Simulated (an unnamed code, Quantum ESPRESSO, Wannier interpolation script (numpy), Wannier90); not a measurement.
# InSb: spin Hall conductivity from Wannier functions, part 2 of 2

How well does InSb turn a charge current into a spin current?

unnamed code; PBE, plane waves, spinors with spin–orbit coupling; Wannier interpolation.

So far. Step 2 (Self-consistent run): The run, held to time reversal, converged; its Fermi energy lies at 9.69 eV on this program's zero. Step 3 (Overlaps and projections): The run wrote the overlaps, projections and energies for the next step.

**5. A changed input**

Level of this step: Wannier interpolation of PBE plane-wave DFT on spinors with spin-orbit coupling, PAW potentials; rigid bands, intrinsic parts (Wannier interpolation script (numpy)).

One choice of the model is changed to see whether the results hang on it: a long subspace iteration.

Contents of berry.in:

```
seed = w
model = projections
fermi_energy = 9.68822
temperature = 100
threads = 2
electrons = 8
meshes = 30 30 30  65 65 65
reduce_mesh = true
outer_window = -1.62 22.32
frozen_window = -1.62 12.69
spread_steps = 150
start = atomic
broadening = 0.1
subspace_iterations = 120
bands_file = bands.tsv
path = 0 0 0  0.5 -0.5 0.5  0.47579082 -0.47579082 0.52420918  -0.47579082 0.47579082 0.47579082  0 0 0  0.31584601 0.31584601 -0.31584601
check_window = 1.5
```

Started as:

```
python berry.py berry.in
```

The log of the run:

```text
Wannier interpolation of Berry-phase quantities

 bands 52, functions 16, k-points 125 (5 5 5), neighbours 12
 states in the outer window: 22 to 30; frozen: 8 to 14
 subspace: Omega_I = 28.4221 A^2 after 63 iterations; least singular value of the projections 3.22e-01; spread descent 59 steps; share on the trial orbitals 0.9912
 total spread 37.6958 A^2
   n      centre (A)                     spread (A^2)
   1    0.0000    3.0794   -0.4607     2.0641
   2    0.0000    3.0794   -0.4607     2.0641
   3    0.0000    3.0794    1.0830     2.0239
   4    0.0000    3.0794    1.0830     2.0239
   5    0.0000    3.0794    0.3479     3.2833
   6    0.0000    3.0794    0.3479     3.2833
[...]
sums are averaged over 8 operations of the point group (4 with time reversal)
 Fermi level of the model for 8 electrons at 100 K: 9.7321 eV (+44 meV from the typed one)

 bands on the path within 1.5 eV of the Fermi level: miss against the run's own, r.m.s. 55.1 meV, largest 172 meV (224 levels)
 model ready after 7 s

 anomalous Hall conductivity at the Fermi level (S/cm)
   mesh            T = 0: yz          zx          xy    |  T: yz          zx          xy       seconds   points summed
   30   30   30          0.0         0.0         0.0  |         0.0         0.0         0.0       5.4     27000
   65   65   65          0.0         0.0         0.0  |         0.0         0.0         0.0       8.5     42875
 mesh 30 30 30: spin Hall z:xy x:yz y:zx     494.1     272.0     347.3; orbital   -1296.0    -148.8     880.8; Nernst   0.000   0.000   0.000
 mesh 65 65 65: spin Hall z:xy x:yz y:zx     493.9     219.6     397.5; orbital   -1261.4    -171.3     827.9; Nernst   0.000   0.000   0.000
 largest part removed by the averaging on the shifted mesh 30 30 30 (noise of model and mesh): ahc 9, shc 45, ohc 13

 at the Fermi level, T = 100 K: states below 8.002, density of states 0.866 /eV a cell
[...]
plasma energies xx yy zz (eV):    7.668    7.671    8.472
[...]
spin Hall conductivity ((hbar/e) S/cm); rows current, columns field
   x         0.0        0.0        0.0
             0.0        0.0      219.6
             0.0     -534.4        0.0
   y         0.0        0.0     -114.2
             0.0        0.0        0.0
           397.5        0.0        0.0
   z         0.0      493.9        0.0
          -520.9        0.0        0.0
             0.0        0.0        0.0
 orbital (atom-centred) Hall conductivity ((hbar/e) S/cm); rows current, columns field
   x         0.0        0.0        0.0
             0.0        0.0     -171.3
             0.0      852.5        0.0
   y         0.0        0.0    -2310.3
             0.0        0.0        0.0
           827.9        0.0        0.0
   z         0.0    -1261.4        0.0
           861.4        0.0        0.0
             0.0        0.0        0.0
 Berry curvature dipole D_ab:   0.0000   0.0562   0.0000   0.0294   0.0000   0.0000   0.0000   0.0000   0.0000

[...]
done after 21 s
```

It took 22 s on 2 threads of Arm Neoverse V2, shared host; peak memory 0.35 GiB; 37 s of CPU time.

Numbers from this step:

```yaml
gauge_invariant_spread: 28.42 Å²
miss_along_the_path_near_the_fermi_energy_r_m_s: 0.05508 eV
miss_along_the_path_near_the_fermi_energy_largest: 0.1715 eV
total_spread: 37.70 Å²
```

The miss along the path goes from 55 to 55 meV r.m.s. That is beyond the limits, so its sums don't count.

**6. A changed input**

One choice of the model is changed to see whether the results hang on it: neither subspace iterations nor spread descent (projections alone).

Changes to berry.in since step 5:

```diff
@@ -10,6 +10,6 @@
 frozen_window = -1.62 12.69
-spread_steps = 150
 start = atomic
 broadening = 0.1
-subspace_iterations = 120
+spread_steps = 0
+subspace_iterations = 0
 bands_file = bands.tsv
```

Started as:

```
python berry.py berry.in
```

The log of the run:

```text
Wannier interpolation of Berry-phase quantities

 bands 52, functions 16, k-points 125 (5 5 5), neighbours 12
 states in the outer window: 22 to 30; frozen: 8 to 14
 subspace: Omega_I = 29.3306 A^2 [...]; least singular value of the projections 3.22e-01; [...]; share on the trial orbitals 0.9939
 total spread 45.2759 A^2
   n      centre (A)                     spread (A^2)
   1    0.0000    3.0794    0.3076     2.4808
   2    0.0000    3.0794    0.3076     2.4808
   3    0.0000    3.0794    0.3181     3.2541
   4    0.0000    3.0794    0.3181     3.2541
   5    0.0000    3.0794    0.3352     3.6181
   6    0.0000    3.0794    0.3352     3.6181
[...]
sums are averaged over 8 operations of the point group (4 with time reversal)
 Fermi level of the model for 8 electrons at 100 K: 9.7330 eV (+45 meV from the typed one)

 bands on the path within 1.5 eV of the Fermi level: miss against the run's own, r.m.s. 73.1 meV, largest 223 meV (224 levels)
 model ready after 2 s

 anomalous Hall conductivity at the Fermi level (S/cm)
   mesh            T = 0: yz          zx          xy    |  T: yz          zx          xy       seconds   points summed
   30   30   30          0.0         0.0         0.0  |         0.0         0.0         0.0       5.2     27000
   65   65   65          0.0         0.0         0.0  |         0.0         0.0         0.0       8.2     42875
 mesh 30 30 30: spin Hall z:xy x:yz y:zx     458.5     279.3     315.4; orbital   -1276.9    -210.9     731.4; Nernst   0.000   0.000   0.000
 mesh 65 65 65: spin Hall z:xy x:yz y:zx     547.8     243.9     373.0; orbital   -1251.4    -212.3     635.2; Nernst   0.000   0.000   0.000
 largest part removed by the averaging on the shifted mesh 30 30 30 (noise of model and mesh): ahc 5, shc 35, ohc 40

 at the Fermi level, T = 100 K: states below 8.005, density of states 0.876 /eV a cell
[...]
plasma energies xx yy zz (eV):    7.982    7.917    8.742
[...]
spin Hall conductivity ((hbar/e) S/cm); rows current, columns field
   x         0.0        0.0        0.0
             0.0        0.0      243.9
             0.0     -500.8        0.0
   y         0.0        0.0     -102.7
             0.0        0.0        0.0
           373.0        0.0        0.0
   z         0.0      547.8        0.0
          -467.5        0.0        0.0
             0.0        0.0        0.0
 orbital (atom-centred) Hall conductivity ((hbar/e) S/cm); rows current, columns field
   x         0.0        0.0        0.0
             0.0        0.0     -212.3
             0.0      780.9        0.0
   y         0.0        0.0    -2344.3
             0.0        0.0        0.0
           635.2        0.0        0.0
   z         0.0    -1251.4        0.0
           888.5        0.0        0.0
             0.0        0.0        0.0
 Berry curvature dipole D_ab:   0.0000   0.0749   0.0000   0.2143   0.0000   0.0000   0.0000   0.0000   0.0000

[...]
done after 15 s
```

It took 16 s on 2 threads; peak memory 0.35 GiB; 30 s of CPU time.

This step gave:

| Item | Value |
| --- | --- |
| gauge-invariant spread | 29.33 Å² |
| miss along the path near the Fermi energy, r.m.s. | 0.07306 eV |
| miss along the path near the Fermi energy, largest | 0.2230 eV |
| total spread | 45.28 Å² |

The miss along the path goes from 55 to 73 meV r.m.s. That is beyond the limits, so its sums don't count.

**7. Summary of results**

```
Hall conductivities : none obtained
```

No Hall value is taken from this chain: the model missed its limits, as told above.

[Logs and program files are shortened in this print: banners, set-up blocks, solver, clock and traceback lines can be left out without a mark of their own.]

[Logs are printed without paths, hosts, clocks, repeated set-up lines and the standing remarks that a program may print on its own settings, such as how far it seeks lower states.]

[Hosts, paths, dates, database ids (printed as entryN), source tags and the programs' standing remarks are cut or masked in the printed files.]

[Where a cell is said to come from a database of computed structures, the database is the Materials Project.]

[Lattice constants of own cells that a recipe calls measured were typed without a cited source.]

[This study's Quantum ESPRESSO runs used version 7.5.]
